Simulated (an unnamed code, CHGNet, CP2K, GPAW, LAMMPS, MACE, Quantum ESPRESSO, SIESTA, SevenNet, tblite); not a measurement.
**Running glassy 54P2O5-23K2O-23MgO (mol %) (64 atoms) with Quantum ESPRESSO**

Aim: run glassy 54P2O5-23K2O-23MgO (mol %) (64 atoms) in Quantum ESPRESSO and see how near its forces come to a plane-wave reference.

Method: the method is named at each step, in Quantum ESPRESSO 7.5.

**1. Starting point**

The cell holds 64 atoms: 14 P, 6 K, 3 Mg and 41 O. Cell: a = 9.764 Å, b = 9.764 Å, c = 9.764 Å, α = 90.0°, β = 90.0°, γ = 90.0°. 64 atoms (14 P, 6 K, 3 Mg, 41 O) placed at random at 2.49 g/cm³, melted at 4000 K for 10 ps at fixed volume with the Morse and Coulomb pair potential with partial charges (Pedone, Malavasi, Menziani, Cormack and Segre, J. Phys. Chem. B 110, 11780 (2006)). Quenched from 4000 K to 300 K at 6 K/ps and fixed volume, held 10 ps at zero pressure, then minimised at fixed cell.

The yardstick, on the same geometry:

```
method                                           : Kohn-Sham DFT, PBE, PAW, plane waves (unnamed code); cutoff 420 eV, Γ point, fermi-dirac smearing of 0.05 eV; PAW set soft_2
r.m.s. force component                           : 1.273 eV/Å
longest force                                    : 6.469 eV/Å
pressure                                         : 3.679 GPa
gap (highest filled to lowest empty level) : 3.537 eV
SCF cycles                                       : 9
time                                             : 13 s on 4 threads of AMD EPYC 7R13 (Zen 3), shared host
CPU time                                         : 43 s
```

**2. PBE, sssp-1.3.0-efficiency, 60/480 Ry**

Method: Kohn-Sham DFT, PBE, SSSP efficiency 1.3.0 pseudopotentials, plane waves.

pw.in reads:

```
&control
  calculation = 'scf'
  pseudo_dir = './pseudo'
  outdir = './tmp'
  disk_io = 'none'
  tprnfor = .true.
  tstress = .true.
/
&system
  ibrav = 0
  nat = 64
  ntyp = 4
  ecutwfc = 60
  ecutrho = 480
  nosym = .true.
  occupations = 'smearing'
  smearing = 'fd'
  degauss = 0.003675
/
&electrons
  conv_thr = 3.2e-07
  electron_maxstep = 100
  mixing_beta = 0.4
  mixing_mode = 'plain'
  diagonalization = 'david'
/
ATOMIC_SPECIES
P 30.974 P.upf
K 39.098 K.upf
Mg 24.305 Mg.upf
O 15.999 O.upf
CELL_PARAMETERS angstrom
9.76442 0.00000 0.00000
0.00000 9.76442 0.00000
0.00000 0.00000 9.76442
ATOMIC_POSITIONS crystal
P 0.58624 0.11910 0.04195
P 0.68347 0.41500 0.07188
P 0.92381 0.42807 0.86267
P 0.95038 0.78677 0.20066
P 0.78533 0.24131 0.64908
P 0.30080 0.00149 0.09302
P 0.53568 0.57800 0.50153
P 0.67954 0.97703 0.77472
P 0.28366 0.19194 0.69372
P 0.20483 0.88369 0.67406
P 0.44126 0.28191 0.43063
P 0.47976 0.66104 0.05823
P 0.37400 0.63446 0.76122
P 0.00645 0.08602 0.09407
K 0.95527 0.49802 0.51116
K 0.59208 0.90802 0.35318
K 0.09303 0.44424 0.21602
K 0.28730 0.36844 0.03700
K 0.87019 0.77286 0.56823
K 0.10105 0.11487 0.42687
Mg 0.77369 0.21139 0.31351
Mg 0.27161 0.76346 0.33497
Mg 0.93523 0.75846 0.86834
O 0.92926 0.10263 0.96443
O 0.45309 0.68117 0.42044
O 0.44296 0.64686 0.90241
O 0.48295 0.43432 0.45554
O 0.62247 0.05202 0.90423
O 0.48262 0.59993 0.65141
O 0.87477 0.32528 0.75057
O 0.60467 0.28008 0.03475
O 0.64808 0.30952 0.65885
O 0.84499 0.23686 0.50745
O 0.96432 0.18026 0.20798
O 0.79157 0.43236 0.95914
O 0.56469 0.20041 0.38981
O 0.35613 0.62730 0.14243
O 0.43624 0.08359 0.07574
O 0.58234 0.53588 0.07346
O 0.76316 0.09182 0.70054
O 0.30509 0.76945 0.71834
O 0.35678 0.22388 0.82350
O 0.26945 0.52457 0.76010
O 0.07209 0.86083 0.74914
O 0.91649 0.70965 0.07078
O 0.68710 0.58837 0.49602
O 0.14582 0.25055 0.66134
O 0.18458 0.86347 0.52129
O 0.83885 0.80598 0.30338
O 0.29998 0.94260 0.23536
O 0.03679 0.38769 0.95629
O 0.37113 0.22576 0.56279
O 0.25810 0.03197 0.69228
O 0.54749 0.79392 0.08726
O 0.56738 0.93438 0.67955
O 0.76597 0.85674 0.81328
[... 4 atom lines left out ...]
O 0.16736 0.09097 0.07985
O 0.07292 0.72043 0.26973
O 0.93574 0.56521 0.79333
O 0.74506 0.39271 0.20918
K_POINTS gamma
```

Command:

```sh
> OMP_NUM_THREADS=1 mpirun -np 2 pw.x -in pw.in > output.txt
```

Log:

```text
Program PWSCF
     gamma-point specific algorithms are used
     Parallelization info
     sticks:   dense  smooth     PW     G-vecs:    dense   smooth      PW
     Min        6497    3253    808               557865   197255   24656
     Max        6500    3256    809               557868   197256   24661
     Sum       12997    6509   1617              1115733   394511   49317
     bravais-lattice index     =            0
     lattice parameter (alat)  =      18.4521  a.u.
     unit-cell volume          =    6282.5500 (a.u.)^3
     number of atoms/cell      =           64
     number of atomic types    =            4
     number of electrons       =       376.00
     number of Kohn-Sham states=          226
     kinetic-energy cutoff     =      60.0000  Ry
     charge density cutoff     =     480.0000  Ry
     scf convergence threshold =      3.2E-07
     mixing beta               =       0.4000
     number of iterations used =            8  plain     mixing
     Exchange-correlation= SLA  PW   PBX  PBC
                           (   1   4   3   4   0   0   0)
     crystal axes: (cart. coord. in units of alat)
               a(1) = (   1.000000   0.000000   0.000000 )
               a(2) = (   0.000000   1.000000   0.000000 )
               a(3) = (   0.000000   0.000000   1.000000 )
     reciprocal axes: (cart. coord. in units 2 pi/alat)
               b(1) = (  1.000000  0.000000  0.000000 )
               b(2) = (  0.000000  1.000000  0.000000 )
               b(3) = (  0.000000  0.000000  1.000000 )
     PseudoPot. # 1 for P :
     Pseudo is Ultrasoft + core correction, Zval =  5.0
     PseudoPot. # 2 for K :
     Pseudo is Projector augmented-wave + core cor, Zval =  9.0
     PseudoPot. # 3 for Mg:
     Pseudo is Projector augmented-wave + core cor, Zval =  2.0
     PseudoPot. # 4 for O :
     Pseudo is Projector augmented-wave + core cor, Zval =  6.0
     atomic species   valence    mass     pseudopotential
     P                 5.00    30.97400     P ( 1.00)
     K                 9.00    39.09800     K ( 1.00)
     Mg                2.00    24.30500     Mg( 1.00)
     O                 6.00    15.99900     O ( 1.00)
     No symmetry found
   Cartesian axes
     number of k points=     1  Fermi-Dirac smearing, width (Ry)=  0.0037
                       cart. coord. in units 2pi/alat
        k(    1) = (   0.0000000   0.0000000   0.0000000), wk =   2.0000000
     Dense  grid:   557867 G-vectors     FFT dimensions: ( 135, 135, 135)
     Smooth grid:   197256 G-vectors     FFT dimensions: (  96,  96,  96)
     Initial potential from superposition of free atoms
     starting charge     375.8819, renormalised to     376.0000
     Starting wfcs are  280 randomized atomic wfcs
     Self-consistent Calculation
     iteration #  1     ecut=    60.00 Ry     beta= 0.40
     total energy              =   -2683.71907451 Ry
     estimated scf accuracy    <      16.06698293 Ry
     iteration #  2     ecut=    60.00 Ry     beta= 0.40
     total energy              =   -2687.50935718 Ry
     estimated scf accuracy    <       0.77390395 Ry
     iteration #  3     ecut=    60.00 Ry     beta= 0.40
     total energy              =   -2687.60213903 Ry
     estimated scf accuracy    <       0.26208650 Ry
     iteration #  4     ecut=    60.00 Ry     beta= 0.40
     total energy              =   -2687.62252421 Ry
     estimated scf accuracy    <       0.04600434 Ry
     iteration #  5     ecut=    60.00 Ry     beta= 0.40
     total energy              =   -2687.62581307 Ry
     estimated scf accuracy    <       0.01214499 Ry
     iteration #  6     ecut=    60.00 Ry     beta= 0.40
     negative rho (up, down):  1.438E-07 0.000E+00
     total energy              =   -2687.62545487 Ry
     estimated scf accuracy    <       0.00238378 Ry
     iteration #  7     ecut=    60.00 Ry     beta= 0.40
     negative rho (up, down):  1.692E-08 0.000E+00
     total energy              =   -2687.62702005 Ry
     estimated scf accuracy    <       0.00181515 Ry
     iteration #  8     ecut=    60.00 Ry     beta= 0.40
     total energy              =   -2687.62715149 Ry
     estimated scf accuracy    <       0.00014801 Ry
     iteration #  9     ecut=    60.00 Ry     beta= 0.40
     total energy              =   -2687.62722676 Ry
     estimated scf accuracy    <       0.00002881 Ry
     iteration # 10     ecut=    60.00 Ry     beta= 0.40
     total energy              =   -2687.62722366 Ry
     estimated scf accuracy    <       0.00000981 Ry
     iteration # 11     ecut=    60.00 Ry     beta= 0.40
     total energy              =   -2687.62722680 Ry
     estimated scf accuracy    <       0.00000076 Ry
     iteration # 12     ecut=    60.00 Ry     beta= 0.40
     End of self-consistent calculation
          k = 0.0000 0.0000 0.0000 ( 24659 PWs)   bands (ev):
   -26.7035 -26.3331 -25.6325 -25.0735 -24.9557 -24.4095 -20.4506 -19.8687
   -19.6342 -19.3546 -19.0369 -18.9612 -18.7680 -18.5779 -18.4862 -18.2350
   -18.0466 -17.7358 -17.5742 -17.4146 -17.1923 -16.6598 -16.4536 -16.3588
   -16.1613 -15.9449 -15.9228 -15.8687 -15.7434 -15.5688 -15.4492 -15.3806
   -15.2597 -15.0239 -14.8555 -14.7427 -14.5321 -14.4412 -14.3016 -14.2033
   -14.1768 -14.0927 -14.0374 -13.9974 -13.7115 -13.6998 -13.5272 -10.6202
   -10.5242 -10.3825 -10.1162 -10.0604  -9.8762  -9.7266  -9.7148  -9.5181
    -9.1763  -9.0847  -9.0564  -8.8638  -8.6669  -8.5926  -8.5429  -8.5197
    -8.5066  -8.4197  -8.3913  -8.3226  -8.0272  -8.0187  -7.9370  -7.8563
    -7.8044  -7.4079  -7.3696  -7.3239  -6.6995  -6.6314  -6.2789  -6.0847
    -4.0555  -3.7595  -3.5963  -3.3660  -3.2904  -3.1648  -3.0459  -2.9976
    -2.9845  -2.9009  -2.8429  -2.7285  -2.6897  -2.6553  -2.6148  -2.5216
[...]
3.2741   3.3334   3.3919   3.4712   7.0120   7.8808   8.3901   8.5737
     8.8119   9.0321   9.1378   9.1971   9.4211   9.4514   9.6185   9.7992
     9.8253   9.9665  10.0971  10.1280  10.2601  10.3232  10.3842  10.4061
    10.5009  10.5320  10.5810  10.6743  10.7453  10.8225  10.8963  10.9210
    11.0075  11.1183  11.1863  11.2532  11.3243  11.3671  11.3956  11.4581
    11.5058  11.6155
     the Fermi energy is     4.7432 ev
!    total energy              =   -2687.62722706 Ry
     estimated scf accuracy    <       0.00000010 Ry
     smearing contrib. (-TS)   =      -0.00000000 Ry
     internal energy E=F+TS    =   -2687.62722706 Ry
     The total energy is F=E-TS. E is the sum of the following terms:
     one-electron contribution =   -1027.42561947 Ry
     hartree contribution      =     702.39206411 Ry
     xc contribution           =    -446.68864258 Ry
     ewald contribution        =   -1099.97830613 Ry
     one-center paw contrib.   =    -815.92672300 Ry
     convergence has been achieved in  12 iterations
     Forces acting on atoms (cartesian axes, Ry/au):
     atom    1 type  1   force =     0.09534496   -0.03616014    0.05188895
     atom    2 type  1   force =     0.04586479   -0.01219901    0.03345796
     atom    3 type  1   force =     0.05865255   -0.00524868    0.04116637
     atom    4 type  1   force =    -0.03014475   -0.00308759   -0.00901850
     atom    5 type  1   force =    -0.22199992    0.06947823    0.01389114
     atom    6 type  1   force =    -0.08139510   -0.22451156   -0.05713910
     atom    7 type  1   force =    -0.00017439    0.03348871   -0.04338235
     atom    8 type  1   force =    -0.07722764   -0.07602766   -0.08919213
     atom    9 type  1   force =    -0.05006876    0.08492535    0.07897338
     atom   10 type  1   force =    -0.06641921    0.01681580   -0.03916105
     atom   11 type  1   force =    -0.01367482   -0.03817534   -0.05784056
     atom   12 type  1   force =    -0.04095713    0.14098530    0.06925190
[...]
atom   60 type  4   force =     0.03251632    0.01486102    0.01283061
     atom   61 type  4   force =     0.04131035    0.11984755    0.00009370
     atom   62 type  4   force =     0.09809951   -0.04221677    0.05169566
     atom   63 type  4   force =    -0.01218219    0.04996625   -0.03387107
     atom   64 type  4   force =     0.02386727   -0.00059937    0.03906013
     Total force =     0.687647     Total SCF correction =     0.000813
     Computing stress (Cartesian axis) and pressure
          total   stress  (Ry/bohr**3)                   (kbar)     P=       41.91
   0.00027371   0.00000552  -0.00003225           40.26        0.81       -4.74
   0.00000552   0.00032144  -0.00001596            0.81       47.29       -2.35
  -0.00003225  -0.00001596   0.00025964           -4.74       -2.35       38.19
     Message from routine punch:
     Nothing written, as per user request (disk_io='none')
```

Hardware: 2 MPI ranks of AMD EPYC 7R13 (Zen 3), shared host.

Banners, paths, timers and routine set-up lines are dropped from the logs unmarked, and long logs keep their key lines alone; longer cuts are marked.

Against the reference:

- r.m.s. force component: 1.276 eV/Å
- r.m.s. difference of force components: 100 meV/Å
- longest difference of force vectors: 276.3 meV/Å
- force difference over r.m.s. force: 7.859 %
- slope of forces against the reference's: 0.9995
- correlation of force components: 0.9969
- gap (highest filled to lowest empty level): 3.541 eV
- gap difference: 0.0039 eV
- pressure: 4.191 GPa
- pressure difference: 0.5127 GPa

Length of the force difference by element (eV/Å):

```csv
element,atoms,mean,most
K,6,0.0026,0.0036
Mg,3,0.018,0.02
O,41,0.17,0.28
P,14,0.13,0.16
```

Levels nearest the highest filled one (eV from it): -0.70, -0.65, -0.64, -0.55, -0.39, -0.32, -0.30, -0.26, -0.20, -0.14, -0.08, 0.00, 3.54, 4.41, 4.92, 5.10, 5.34, 5.56, 5.67, 5.73, 5.95, 5.98, 6.15, 6.33.

Local excerpt of 9 atoms (numbers count through the whole input) about P6, which bears the longest force; x, y, z are measured from there.

```csv
atom,x,y,z,distance (Å),Fx,Fy,Fz (eV/Å)
P6,0.00,0.00,0.00,0.00,-2.09,-5.77,-1.47
O57,-0.13,-1.02,-1.08,1.49,0.34,0.48,-0.27
O50,-0.01,-0.58,1.39,1.50,0.44,0.13,1.98
O38,1.32,0.80,-0.17,1.56,1.12,2.73,-0.05
O61,-1.30,0.87,-0.13,1.57,1.06,3.08,0.00
P14,-2.87,0.83,0.01,2.99,-2.03,-1.34,-1.99
P1,2.79,1.15,-0.50,3.06,2.45,-0.93,1.33
O60,-3.03,-0.65,0.54,3.14,0.84,0.38,0.33
O54,2.41,-2.03,-0.06,3.15,0.71,-0.44,-0.06
```

Forces lie 7.9 % from the reference's.

**3. PBE, sssp-1.3.0-efficiency, 60/480 Ry, cg**

Method: Kohn-Sham DFT, PBE, SSSP efficiency 1.3.0 pseudopotentials, plane waves.

pw.in: that of step 2 with these lines changed.

```diff
@@ -24,3 +24,3 @@
   mixing_mode = 'plain'
-  diagonalization = 'david'
+  diagonalization = 'cg'
 /
```

Command:

```sh
> OMP_NUM_THREADS=1 mpirun -np 4 pw.x -in pw.in > output.txt
```

Log:

```text
[banner, memory and clock lines left out]
Program PWSCF
     gamma-point specific algorithms are used
     one sub-group per band group will be used
     bravais-lattice index     =            0
[... lines left out ...]
     total energy              =   -2687.59569527 Ry
[... lines left out ...]
     c_bands:  2 eigenvalues not converged
[... lines left out ...]
     c_bands:  4 eigenvalues not converged
[... lines left out ...]
     c_bands:  3 eigenvalues not converged
[... lines left out ...]
     total energy              =   -2687.62721277 Ry
[... lines left out ...]
     total energy              =   -2687.62722646 Ry
[... lines left out ...]
     the Fermi energy is     4.7889 ev
!    total energy              =   -2687.62722697 Ry
[... lines left out ...]
     smearing contrib. (-TS)   =      -0.00000000 Ry
     internal energy E=F+TS    =   -2687.62722697 Ry
     The total energy is F=E-TS. E is the sum of the following terms:
     one-electron contribution =   -1027.42787820 Ry
     hartree contribution      =     702.39503131 Ry
     xc contribution           =    -446.68932021 Ry
     ewald contribution        =   -1099.97830613 Ry
     one-center paw contrib.   =    -815.92675374 Ry
     convergence has been achieved in  11 iterations
     Forces acting on atoms (cartesian axes, Ry/au):
     atom    1 type  1   force =     0.09534815   -0.03616107    0.05189230
     atom    2 type  1   force =     0.04586570   -0.01220018    0.03346018
     atom    3 type  1   force =     0.05865441   -0.00523720    0.04116610
[...]
atom   63 type  4   force =    -0.01218472    0.04996018   -0.03386781
     atom   64 type  4   force =     0.02386580   -0.00060174    0.03906173
     Total force =     0.687664     Total SCF correction =     0.000891
     Computing stress (Cartesian axis) and pressure
          total   stress  (Ry/bohr**3)                   (kbar)     P=       41.98
   0.00027421   0.00000551  -0.00003225           40.34        0.81       -4.74
   0.00000551   0.00032189  -0.00001598            0.81       47.35       -2.35
  -0.00003225  -0.00001598   0.00026010           -4.74       -2.35       38.26
     Message from routine punch:
     Nothing written, as per user request (disk_io='none')
```

Against the reference:

```yaml
r_m_s_force_component: 1.276 eV/Å
r_m_s_difference_of_force_components: 100.1 meV/Å
longest_difference_of_force_vectors: 276.9 meV/Å
force_difference_over_r_m_s_force: 7.862 %
slope_of_forces_against_the_reference_s: 0.9995
correlation_of_force_components: 0.9969
spacing_of_highest_filled_and_lowest_empty_level: 3.541 eV
gap_difference: 0.0041 eV
pressure: 4.198 GPa
pressure_difference: 0.5197 GPa
energy_less_the_same_level_run_s: 0 meV/atom
r_m_s_force_difference_from_the_same_level_run: 0.187 meV/Å
```

Against the first run (7.9 %), the force difference from the reference is 7.9 %: another solver or mixer reaches the same state.

The run ends at a pressure of 4.20 GPa, with forces up to 6.3 eV/Å.

**4. The ladder**

Differences are against the plane-wave reference, forces as r.m.s. over components; share is that over the reference's r.m.s. force, slope the least-squares factor from reference forces to these. Total energies of different programs have different zeros and aren't compared.

```csv
run,"Δ force, r.m.s. (meV/Å)",share (%),slope,Δ pressure (GPa),Δ gap (eV),cores,CPU time,memory (GiB)
reference,-,-,-,-,-,4,43 s,1.2
"QE PBE, sssp-1.3.0-efficiency, 60/480 Ry",100,7.86,1.000,0.513,0.0039,2,-,-
"QE PBE, sssp-1.3.0-efficiency, 60/480 Ry, cg",100,7.86,1.000,0.520,0.0041,4,-,-
```

CPU time is summed over cores on a shared host, where runs went side by side, so it is rough.

Within one program, basis, potentials and functional, energies share a zero. Each run against its twin at the usual cutoff or grid and solver:

```csv
run,twin,Δ energy (meV/atom),"Δ force, r.m.s. (meV/Å)"
"QE PBE, sssp-1.3.0-efficiency, 60/480 Ry, cg","sssp-1.3.0-efficiency, 60/480 Ry",0,0.187
```

**5. Summary of results**

| Item | Value |
| --- | --- |
| nearest in forces | a tie at 7.9 % of 2 runs: QE PBE, sssp-1.3.0-efficiency, 60/480 Ry; QE PBE, sssp-1.3.0-efficiency, 60/480 Ry, cg |

What this shows: PBE on plane waves or a grid with other potentials, cutoffs or grids differs from the reference by 7.9 % in each run of the r.m.s. force; potentials, valence shells or grid differ, and the table alone doesn't part them (QE's 60 Ry are 816 eV, against the reference's 420 eV). PBE gaps agree with the reference's 3.54 eV within 0.005 eV. The potentials hold different valence shells: 400 electrons in the reference, 376 in Quantum ESPRESSO with SSSP; this bears on differences. The quench rate of 6 K/ps is many orders above laboratory rates, so the cell is likely richer in defects and strain than a real sample. The network of bonds at the start is that of the classical potential that made the cell, and needn't be the one that DFT or experiment would give. The reference's pressure of 3.7 GPa belongs to a cell and atoms that aren't relaxed at this level. The electronic-structure runs sample only Γ, in a cell whose shortest periodic width is 10 Å.

[Also dropped from logs without a mark: logging warnings of Python, and SIESTA's first energy breakdown and zero terms.]

[Logs are printed without paths, hosts, clocks, repeated set-up lines and the standing remarks that a program may print on its own settings, such as how far it seeks lower states.]

[Hosts, paths, dates, database ids (printed as entryN), source tags and the programs' standing remarks are cut or masked in the printed files.]
